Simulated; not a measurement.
# Heat capacity, zero-point energy and entropy of hexagonal tungsten carbide from moments of its phonon spectrum

## Problem

Hexagonal tungsten carbide, WC, is the hard phase of cemented-carbide tools. Its heat capacity enters estimates of tool heating, and its vibrational energy and entropy enter the free energies that decide which carbide is stable. It would be convenient to replace the whole phonon spectrum by one characteristic temperature. The crystal is a severe test of that idea, because a tungsten atom is about fifteen times as heavy as a carbon atom.

The frequencies below are computed, in the harmonic approximation and at the static volume.

| quantity | symbol | value | unit | origin |
| --- | --- | --- | --- | --- |
| Debye temperature that reproduces the mean square frequency of the computed spectrum | Θ_2 | 872.0 | K | computed [1] |
| geometric mean frequency of the spectrum | ν~_log | 350.6 | cm⁻¹ | computed [1] |
| temperature for the heat capacity | T | 250 | K | chosen condition |
| temperature for the entropy | T' | 950 | K | chosen condition |
| arithmetic mean frequency of the spectrum | ⟨ν~⟩ | 415.5 | cm⁻¹ | computed [1] |
| highest frequency of the spectrum | ν~_max | 739.0 | cm⁻¹ | computed [1] |

[1] Computed: unnamed code, DFT PBE, scalar-relativistic, plane waves, PAW; PAW set soft_1.

Constants: R = 8.3145 J/(mol K); k_B = 8.6173×10⁻⁵ eV/K; hc/k_B = 1.4388 K per cm⁻¹.

The computed spectrum comes from a linear-response calculation with these settings:

The runs behind the computed values (settings):

| task | program | k mesh | q mesh or supercell | cutoff | occupations | volume an atom (Å³) | gap on the mesh (eV) |
| --- | --- | --- | --- | --- | --- | --- | --- |
| phonons by linear response | unnamed code | 12×12×12 | 6×6×4 | 420 eV | methfessel-paxton 0.2 eV | 10.528 | none |

**(a)** Find the heat capacity at 250 K from a Debye spectrum with the computed mean square frequency, and from an Einstein oscillator with the same mean square frequency.

**(b)** Find the zero-point energy per atom for the Debye shape.

**(c)** Find the entropy at 950 K from the high-temperature series, and the Debye temperature that its logarithmic term would call for.

**(d)** Compare the results with sums over the full spectrum. Can one Debye temperature serve all three quantities?

Molar values refer to a mole of atoms; a mole of WC has twice as much.

## One oscillator and the Debye shape

A harmonic mode of frequency ω has the free energy

F = k_B T ln[2 sinh(x/2)], x = ħω/(k_B T).

At T = 0 this is ħω/2. Two temperature derivatives give the heat capacity,

C = k_B x² eˣ/(eˣ − 1)².

Each atom contributes three modes. The Debye approximation replaces their true distribution by one proportional to ω² up to a cut-off ω_D = k_B Θ/ħ. Normalised to one, it is g(ω) = 3ω²/ω_D³, so that

⟨ω²⟩ = (3/5) ω_D², ⟨ω⟩ = (3/4) ω_D, ⟨ln ω⟩ = ln ω_D − 1/3.

The first relation defines Θ₂, the Debye temperature that reproduces the computed mean square frequency.

## Heat capacity at 250 K

Averaging C over the Debye shape gives

C_D = 9R I/x_D³, I = ∫₀^(x_D) t⁴eᵗ/(eᵗ − 1)² dt, x_D = Θ₂/T.

For small x_D the integrand tends to t², and C_D tends to the Dulong–Petit value 3R, as it should. Here

x_D = 872.0/250 = 3.488.

The integral is done by Simpson's rule with eight intervals of width 0.4360:

Integrand t⁴eᵗ/(eᵗ − 1)² at 9 even points from 0 to the upper limit (arithmetic):

| t | integrand | Simpson weight |
| --- | --- | --- |
| 0 | 0 | 1 |
| 0.4360 | 0.1871 | 4 |
| 0.8720 | 0.7140 | 2 |
| 1.308 | 1.486 | 4 |
| 1.744 | 2.375 | 2 |
| 2.180 | 3.245 | 4 |
| 2.616 | 3.984 | 2 |
| 3.052 | 4.518 | 4 |
| 3.488 | 4.813 | 1 |

One third of the step times the weighted sum gives I = 8.241. Hence

C_D = 9 × 8.3145 × 8.241/3.488³ = 14.53 J/(mol K).

The Einstein model puts all modes at the root-mean-square frequency:

x_E = √(3/5) × 3.488 = 2.702.

With e^2.702 = 14.91 and (14.91 − 1)² = 193.5,

C_E = 3 × 8.3145 × 2.702² × 14.91/193.5 = 14.03 J/(mol K).

## Zero-point energy

Three modes per atom, each with ħω/2, give (3/2)ħ⟨ω⟩. For the Debye shape this becomes

Z = (9/8) k_B Θ₂ = (9/8) × 8.6173×10⁻⁵ eV/K × 872.0 K × 10³ meV/eV = 84.54 meV.

## Entropy at 950 K

For small x the free energy can be expanded,

ln[2 sinh(x/2)] = ln x + x²/24 − x⁴/2880 + …

Then S = −∂F/∂T, averaged over any spectrum, gives

S = 3R[1 + ln(k_B T′/ħω_log) + ⟨x²⟩/24 − ⟨x⁴⟩/960 + …].

The last term shown is dropped. For the Debye shape ⟨x⁴⟩ is about 0.3 at 950 K, so the omission costs only about 0.01 J/(mol K). The second moment is

⟨x²⟩ = 0.6 × (872.0/950)² = 0.5055,

and ⟨x²⟩/24 = 0.02106. Therefore

S = 3 × 8.3145 × [1 + ln(950/(1.4388 × 350.6)) + 0.02106] = 41.26 J/(mol K).

A Debye spectrum has the same logarithmic term if its temperature is

Θ₀ = e^(1/3) ħω_log/k_B = e^(1/3) × 1.4388 × 350.6 = 704.0 K.

## What the full spectrum says

The references are sums over the same computed harmonic spectrum from which the moments were taken. The comparison therefore tests the assumed shape, not the density functional.

| quantity | by hand | reference | unit | hand value less reference |
| --- | --- | --- | --- | --- |
| Debye heat capacity at 250 K, against the sum over the full harmonic spectrum | 14.53 | 15.76 (a) | J/(mol K) | −1.2 (−7.8 %) |
| Einstein heat capacity at 250 K, against the sum over the full harmonic spectrum | 14.03 | 15.76 (a) | J/(mol K) | −1.73 (−11.0 %) |
| zero-point energy an atom, against the sum over the full harmonic spectrum | 84.54 | 77.27 (a) | meV | +7.3 (+9.4 %) |
| entropy at 950 K, against the sum over the full harmonic spectrum | 41.26 | 41.25 (a) | J/(mol K) | +0.010 (+0.0 %) |

(a) Full calculation, as in [1].

The zero-point miss can be traced completely. The Debye cut-off belonging to Θ₂ is

ν̃_D = 872.0/1.4388 = 606.1 cm⁻¹.

The computed mean frequency is 415.5/606.1 = 0.686 of this cut-off, where the Debye shape demands 0.75. The Debye mean is thus about 9 % too high, and this is the whole error. A lower mean at the same mean square also shows that the real spectrum is broader than the Debye shape. It reaches 739.0 cm⁻¹, well above the cut-off.

The same breadth explains the low heat capacities. The heat capacity of a mode can be written

C/k_B = [(x/2)/sinh(x/2)]² = ∏ₙ [1 + x²/(4π²n²)]⁻², n = 1, 2, 3, …

Every factor is positive, falling and convex as a function of x², and so is the product. Spreading the modes at fixed ⟨x²⟩ can thus only raise the average above the Einstein value, which is a lower bound. The Debye shape has some spread and recovers part of the deficit; WC has more.

The reason lies in the masses. The mean square frequency is an average over atoms of restoring force constant divided by mass, so light carbon weighs heavily in Θ₂. Half of the modes, however, are mainly tungsten motion and lie much lower; in the full calculation a wide gap separates them from the carbon modes.

The entropy agrees with its reference, but this is almost built in: the series takes two moments from the reference spectrum, and little else matters at 950 K. It is not a one-parameter result. A Debye model with Θ₂ alone would lose 3R ln(Θ₂/Θ₀), roughly 5 J/(mol K), or about an eighth of the entropy.

So one Debye temperature does not serve all three. Lowering Θ₂ by somewhat less than a tenth would roughly repair both the heat capacity at 250 K and the zero-point energy, while the entropy needs a reduction of about a fifth. Near absolute zero yet another Debye temperature applies, since the T³ law there is set by the sound velocities.

## The limiting input

For the one-parameter models the limiting input is Θ₂. The zero-point energy is proportional to it. Differentiating C_D gives

d ln C_D/d ln Θ = x_D f(x_D)/I − 3 ≈ −1,

where f is the integrand, so at 250 K the heat capacity falls by about 1 % for each 1 % added to Θ₂.

For the real crystal, the frequencies themselves carry the error of the PBE functional. Suppose, as an illustration, that all of them were too low by 2 %. The zero-point energy would then be too low by 2 %, and the heat capacity at 250 K too high by somewhat less than 2 %. The entropy would be too high by about 3R × 0.02, or 0.5 J/(mol K), far more than the error of the series. A measured heat capacity at constant pressure also contains thermal expansion, anharmonicity and, in this metallic carbide, the electrons.

Wall times in the study that this comes from, which may hold more runs than are used here (PBE, WC, 2 atoms, cutoff 420 eV), all on 1 × NVIDIA GB200 (shared by up to 2 runs) with 16 threads of Arm Neoverse V2, shared host:

| run | k-mesh | q-mesh | dense mesh | runs | wall time |
| --- | --- | --- | --- | --- | --- |
| cell relaxation | 12×12×10 | – | – | 2 | 2.4 to 2.9 s each |
| DFPT phonons and electron-phonon coupling | 12×12×12 | 6×6×4 | 24×24×20 | 1 | 58 s |

[Starting structures of one or more of these runs were taken from the Crystallography Open Database.]
